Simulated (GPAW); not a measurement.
# Energy-loss spectra of SiO (model structure) at finite momentum

What would EELS show for SiO (model structure) at finite q? The cell was made here by substitution or stacking, whether or not such a phase is known. It was built so: All S replaced by O and Sn replaced by Si in the Cmcm structure of SnS. The cell given below was relaxed beforehand with the unnamed code.

Method: DFT, PBE, plane-wave PAW (GPAW data sets), scalar-relativistic, RPA, finite momentum transfer, in GPAW 26.7.0.

Most raw output is cut from this account.

## (1) Starting point

It takes space group Cmcm (No. 63, orthorhombic). Conventional cell: a = 3.167 Å, b = 12.188 Å, c = 3.188 Å, α = 90.00°, β = 90.00°, γ = 90.00°. Nearest to Si lie 1 O at 1.75 Å. Nearest to O lie 1 Si at 1.75 Å. All S replaced by O and Sn replaced by Si in the Cmcm structure of SnS. Farther neighbours and most contacts between anions are not listed.

## (2) Ground state

The self-consistent density comes first; it also tells whether there is a gap, which decides the occupations and the need for a Drude term.

This step: DFT, PBE, plane-wave PAW (GPAW data sets), scalar-relativistic, ground state (GPAW 26.7.0).

The input, gs.py:

```python
from ase import Atoms
from ase.dft.bandgap import bandgap
from gpaw import GPAW, PW, FermiDirac

atoms = Atoms(['Si', 'Si', 'O', 'O'],
              cell=[[1.58357831, -6.09418287, 0.00000000],
                    [1.58357831, 6.09418287, 0.00000000],
                    [0.00000000, 0.00000000, 3.18793247]],
              scaled_positions=[[0.15808777, 0.84191223, 0.75000000],
                                [0.84191223, 0.15808777, 0.25000000],
                                [0.30199077, 0.69800923, 0.75000000],
                                [0.69800923, 0.30199077, 0.25000000]],
              pbc=[True, True, True])
atoms.calc = GPAW(mode=PW(500), xc='PBE', kpts={'size': (7, 7, 7), 'gamma': True},
                  occupations=FermiDirac(0.05), maxiter=150, txt='gs.txt')
print('energy (eV)', atoms.get_potential_energy())
print('Fermi level (eV)', atoms.calc.get_fermi_level())
print('valence electrons', atoms.calc.get_number_of_electrons())
print('gap (eV)', bandgap(atoms.calc, output=None)[0])
print('direct gap (eV)', bandgap(atoms.calc, direct=True, output=None)[0])
atoms.calc.write('gs.gpw')
```

Run with:

```
> OMP_NUM_THREADS=1 python gs.py
```

It took 2 min on 1 thread of Arm Neoverse N1, shared host; peak memory 0.22 GiB.

Numbers from this step:

* energy: -23.81 eV
* Fermi energy: 4.806 eV
* gap on the k-mesh: 1.795 eV
* direct gap on the mesh: 2.153 eV
* electrons: 20

There is a gap, 1.79 eV on this mesh (points off the mesh can give less).

## (3) Bands for the response

The response needs many more empty bands than the density does.

This step: DFT, PBE, plane-wave PAW (GPAW data sets), scalar-relativistic, bands at fixed density (GPAW 26.7.0).

The input, nscf.py:

```python
from ase.dft.bandgap import bandgap
from gpaw import GPAW, FermiDirac

calc = GPAW('gs.gpw').fixed_density(kpts={'size': (8, 8, 8), 'gamma': True}, nbands=40, convergence={'bands': 34},
                                    occupations=FermiDirac(0.001), txt='nscf.txt')
print('gap (eV)', bandgap(calc, output=None)[0])
print('direct gap (eV)', bandgap(calc, direct=True, output=None)[0])
calc.write('full.gpw', mode='all')
```

Run with:

```
> OMP_NUM_THREADS=1 python nscf.py
```

It took 9.9 min on 1 thread; peak memory 0.38 GiB.

Numbers from this step:

| Quantity | Value |
| --- | --- |
| gap on the k-mesh | 1.840 eV |
| direct gap on the mesh | 2.247 eV |

## (4) Loss at finite momentum

At finite momentum transfer the loss function −Im 1/ε shows plasmons and single-particle transitions.

This step: DFT, PBE, plane-wave PAW (GPAW data sets), scalar-relativistic, RPA, finite momentum transfer (GPAW 26.7.0).

The input, eels.py:

```python
import numpy as np
from gpaw.response.df import DielectricFunction

df = DielectricFunction('full.gpw', frequencies={'type': 'nonlinear', 'domega0': 0.03, 'omega2': 8},
                        ecut=80,
                        eta=0.1,
                        nbands=34,
                        txt='df.txt')
for i, q_c in enumerate([[0.0000000000, 0.1250000000, 0.0000000000], [0.0000000000, 0.2500000000, 0.0000000000], [0.0000000000, 0.3750000000, 0.0000000000], [0.0000000000, 0.5000000000, 0.0000000000]]):
    df.get_eels_spectrum(xc='RPA', q_c=np.array(q_c), filename=f'eels_{i}.csv')
```

Run with:

```
> OMP_NUM_THREADS=1 python eels.py
```

Elapsed: 6.6 min, on 1 thread; peak memory 0.46 GiB.

Read-outs, printed or worked out from the files:

* centre of weight of the strongest loss peak in the window: 19.17 eV

The loss function −Im 1/ε(q,E) has structure finer than the step of the table below, so its rows give means over 1 eV, whole bins alone (the curve runs from 0 to 24.0 eV). Peaks (eV: height): q = 0.26 Å⁻¹ 13.1: 1.09, 15.8: 1.48, 19.2: 2.09; q = 0.51 Å⁻¹ 12.4: 1.01, 19.7: 1.83; q = 0.77 Å⁻¹ 12.7: 0.854, 14.8: 1.02, 20.4: 1.51, 23.3: 1.19; q = 1.02 Å⁻¹ 15.1: 0.831, 19.8: 1.14, 23.4: 1.06.

The momentum lies along (0.97, 0.25, 0.00); shown as far as the bands summed reach, 24 eV; sum at mesh points, not converged in k. Loss function −Im 1/ε(q,E) against energy loss; means over each step:

| energy loss (eV) | q = 0.26 Å⁻¹ | q = 0.51 Å⁻¹ | q = 0.77 Å⁻¹ | q = 1.02 Å⁻¹ |
| --- | --- | --- | --- | --- |
| 1 | 0.00156 | 0.00128 | 0.00109 | 9.7e-4 |
| 2 | 0.00768 | 0.00431 | 0.00387 | 0.00381 |
| 3 | 0.0443 | 0.0277 | 0.0213 | 0.0212 |
| 4 | 0.153 | 0.102 | 0.0668 | 0.0572 |
| 5 | 0.101 | 0.125 | 0.112 | 0.0807 |
| 6 | 0.0827 | 0.100 | 0.118 | 0.114 |
| 7 | 0.139 | 0.151 | 0.138 | 0.156 |
| 8 | 0.365 | 0.294 | 0.246 | 0.198 |
| 9 | 0.411 | 0.362 | 0.351 | 0.323 |
| 10 | 0.410 | 0.443 | 0.424 | 0.373 |
| 11 | 0.347 | 0.366 | 0.388 | 0.385 |
| 12 | 0.604 | 0.631 | 0.544 | 0.443 |
| 13 | 0.916 | 0.854 | 0.730 | 0.529 |
| 14 | 0.877 | 0.812 | 0.669 | 0.610 |
| 15 | 1.06 | 0.976 | 0.941 | 0.784 |
| 16 | 1.30 | 1.04 | 0.783 | 0.699 |
| 17 | 1.14 | 1.02 | 0.877 | 0.708 |
| 18 | 1.33 | 1.13 | 0.916 | 0.651 |
| 19 | 1.89 | 1.46 | 1.17 | 0.911 |
| 20 | 1.93 | 1.76 | 1.34 | 1.09 |
| 21 | 1.55 | 1.47 | 1.26 | 0.985 |
| 22 | 1.04 | 1.04 | 1.01 | 0.893 |
| 23 | 1.03 | 1.10 | 1.14 | 1.00 |

## (5) Summary of results

```yaml
centre_of_weight_of_the_strongest_loss_peak_in_the_window: 19.2 eV
```

In words: At q = 0.26 Å⁻¹ the loss function has distinct maxima near 13.1 eV, 15.9 eV, 18.0 eV and 19.2 eV. Heights and fine structure depend on the k-mesh and the broadening typed. The window ends at 24 eV, and stronger loss can lie above it. Excitons are missing, and the PBE gap sets the onset of loss too low as a rule.

[Machine, clock and banner lines and Python warnings are left out of the logs.]

[Logs are printed without paths, hosts, clocks, repeated set-up lines and the standing remarks that a program may print on its own settings, such as how far it seeks lower states.]

[Hosts, paths, dates, database ids (printed as entryN), source tags and the programs' standing remarks are cut or masked in the printed files.]
